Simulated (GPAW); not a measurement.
## Cs: plasmons and their dispersion

Aim: the loss function of Cs against energy and momentum transfer, as electron energy-loss or inelastic X-ray scattering sees it.

Main program and level: GPAW 26.7.0; DFT, PBE, plane-wave PAW (GPAW data sets), scalar-relativistic, RPA, finite momentum transfer.

## (1) Set-up

The structure is cubic, space group Im-3m (No. 229). Conventional cell: a = 6.067 Å, b = 6.067 Å, c = 6.067 Å, α = 90.00°, β = 90.00°, γ = 90.00°.

Coordinates:

```cif
data_structure
_symmetry_space_group_name_H-M 'P 1'
_symmetry_Int_Tables_number 1
_cell_length_a 5.2542
_cell_length_b 5.2542
_cell_length_c 5.2542
_cell_angle_alpha 109.471
_cell_angle_beta 109.471
_cell_angle_gamma 109.471
_cell_volume 111.66
loop_
_atom_site_label
_atom_site_type_symbol
_atom_site_fract_x
_atom_site_fract_y
_atom_site_fract_z
_atom_site_occupancy
Cs1 Cs 0.00000 0.00000 0.00000 1
```

## (2) Bands for the response

At the fixed density, many empty bands are solved on the mesh of the response, since the spectrum sums over them.

This step: DFT, PBE, plane-wave PAW (GPAW data sets), scalar-relativistic, bands at fixed density (GPAW 26.7.0).

File nscf.py:

```python
from ase.dft.bandgap import bandgap
from gpaw import GPAW, FermiDirac

calc = GPAW('gs.gpw').fixed_density(kpts={'size': (10, 10, 10), 'gamma': True}, nbands=90, convergence={'bands': 84},
                                    occupations=FermiDirac(0.05), txt='nscf.txt')
print('gap (eV)', bandgap(calc, output=None)[0])
print('direct gap (eV)', bandgap(calc, direct=True, output=None)[0])
print('top band over the Fermi level (eV)', min(calc.get_eigenvalues(kpt=k)[83] for k in range(len(calc.get_ibz_k_points()))) - calc.get_fermi_level())
calc.write('full.gpw', mode='all')
```

Run with:

```console
OMP_NUM_THREADS=1 python nscf.py
```

Numbers of over 12 decimals in the logs are rounded to 6 here.

Log:

```text
Diagonalizing LCAO Hamiltonian
Converting LCAO to pw mode
convergence criteria:
- Maximum integral of absolute [eigenst]ate change: 4e-08 eV^2 / valence electron
maximum number of iterations: 150

SCF iterations
|iter     |      energy | eigst |  dens |
|iter:   1||             | +4.47 |       |
|iter:   2||             | +3.26 |       |
|iter:   3||             | +2.26 |       |
[...]
|iter:  20||             | -7.15 |       |
|iter:  21||             | -7.34 |       |
|iter:  22||             | -7.50c|       |
SCF steps: 22
  __  _  _
 | _ |_)|_||  |
 |__||  | ||/\| - 26.7.0

Versions:
  Python: 3.12.14
  ASE:    3.29.0
  Numpy:  2.5.5
  Scipy:  1.18.1
  Libxc:  7.0.0

Input parameters:
  mode=PW(ecut=500.0),
  convergence={'bands': 84},
  gpts=array([28, 28, 28]),
  kpts=MonkhorstPack(size=(10, 10, 10), gamma=True),
  maxiter=150,
  nbands=90,
  occupations=Occupations(name='fermi-dirac', width=0.05, fixmagmom=False),
  parallel={},
  xc=XC(name='PBE')

--- standard output ---
gap (eV) 0.0
direct gap (eV) 0.0
top band over the Fermi level (eV) 39.385929
```

Run time: 7.5 min. Hardware: 1 thread of Arm Neoverse V1, shared host; peak memory 0.36 GiB.

## (3) Loss at finite momentum

The inverse dielectric function at finite momentum is what electrons and inelastic X-rays measure.

This step: DFT, PBE, plane-wave PAW (GPAW data sets), scalar-relativistic, RPA, finite momentum transfer (GPAW 26.7.0).

File eels.py:

```python
import numpy as np
from gpaw.response.df import DielectricFunction

df = DielectricFunction('full.gpw', frequencies={'type': 'nonlinear', 'domega0': 0.03, 'omega2': 8},
                        ecut=50,
                        eta=0.15,
                        nbands=84,
                        txt='df.txt')
for i, q_c in enumerate([[0.1000000000, 0.0000000000, 0.0000000000], [0.2000000000, 0.0000000000, 0.0000000000], [0.3000000000, 0.0000000000, 0.0000000000], [0.4000000000, 0.0000000000, 0.0000000000]]):
    df.get_eels_spectrum(xc='RPA', q_c=np.array(q_c), filename=f'eels_{i}.csv')
```

Run with:

```console
OMP_NUM_THREADS=1 python eels.py
```

Log:

```text
Using integrator: PointIntegrator
NonLinearFrequencyDescriptor(from 0.000 to 67.159 eV, 501 points)
Nonperiodic BCs:  [False False False]
Using integrator: PointIntegrator
NonLinearFrequencyDescriptor(from 0.000 to 67.159 eV, 501 points)
Nonperiodic BCs:  [False False False]
Using integrator: PointIntegrator

Calculating chi0 body with:
    Ground state adapter containing:
    Number of spins: 1
    Number of kpoints: 1000
    Number of irreducible kpoints: 47
    Number of completely occupied states: 4
    Number of partially occupied states: 6

    Linear response parametrization:
    q_c: [0.1, 0.0, 0.0]
    Number of frequency points: 501
    Planewave cutoff: 50.0
    Number of bands: 84
    Number of planewaves: 85
    Broadening (eta): 0.15

Integrating chi0 body.

Symmetries of q_c:
    Direct symmetries (Uq -> q): 4
    Indirect symmetries (TUq -> q): 0
In total 4 allowed symmetries.

305 groups of equivalent kpoints. 69.5% reduction.

Integral kind: spectral function
```

The job ended after 5.4 min (1 thread; peak memory 0.39 GiB).

Read-outs, printed or worked out from the files:

| Quantity | Value |
| --- | --- |
| centre of weight of the strongest loss peak in the window | 3.394 eV |

The loss function −Im 1/ε(q,E) has structure finer than the step of the table below, so its rows give means over 2 eV, whole bins alone (the curve runs from 0 to 36 eV). Peaks (eV: height): q = 0.15 Å⁻¹ 3.0: 1.69, 17.7: 0.653; q = 0.29 Å⁻¹ 2.9: 1.43, 17.6: 0.652; q = 0.44 Å⁻¹ 2.8: 1.22, 6.0: 0.628, 17.6: 0.637; q = 0.59 Å⁻¹ 2.8: 1.04, 6.1: 0.606, 17.6: 0.601, 20.8: 0.500.

The momentum lies along (0.00, 0.71, 0.71); sum at mesh points, not converged in k. The loss function −Im 1/ε(q,E) by energy loss; means over each step:

```
energy loss (eV)  q = 0.15 Å⁻¹  q = 0.29 Å⁻¹  q = 0.44 Å⁻¹  q = 0.59 Å⁻¹
               2         0.494         0.496         0.465         0.401
               4          1.10         0.941         0.740         0.580
               6         0.333         0.404         0.495         0.500
               8        0.0631        0.0656        0.0744         0.129
              10        0.0499        0.0486        0.0493        0.0538
              12         0.187         0.180         0.169         0.156
              14         0.197         0.190         0.181         0.168
              16         0.305         0.299         0.287         0.269
              18         0.470         0.469         0.460         0.440
              20         0.458         0.453         0.445         0.428
              22         0.462         0.453         0.439         0.423
              24         0.423         0.412         0.396         0.379
              26         0.317         0.312         0.306         0.299
              28         0.242         0.241         0.242         0.243
              30         0.164         0.167         0.173         0.180
              32         0.124         0.128         0.134         0.141
              34        0.0948        0.0981         0.104         0.111
```

## (4) What came out

```
centre of weight of the strongest loss peak in the window (loss at finite momentum, q = 0.15 per Å) : 3.39 eV
```

In words: At q = 0.15 Å⁻¹ the loss function has distinct maxima near 3.0 eV, 5.2 eV, 17.7 eV and 20.9 eV. Loss at finite momentum: the centre of weight of the main loss peak, taken over the points above half height, moves from 3.4 eV at q = 0.15 Å⁻¹ to 3.0 eV at 0.59 Å⁻¹. Heights and fine structure depend on the k-mesh and the broadening typed. Spin-orbit coupling is left out although heavy atoms are present. The window ends at 36 eV, and stronger loss can lie above it. 

[Machine, clock and banner lines and Python warnings are left out of the logs.]

[Logs are printed without paths, hosts, clocks, repeated set-up lines and the standing remarks that a program may print on its own settings, such as how far it seeks lower states.]

[Hosts, paths, dates, database ids (printed as entryN), source tags and the programs' standing remarks are cut or masked in the printed files.]
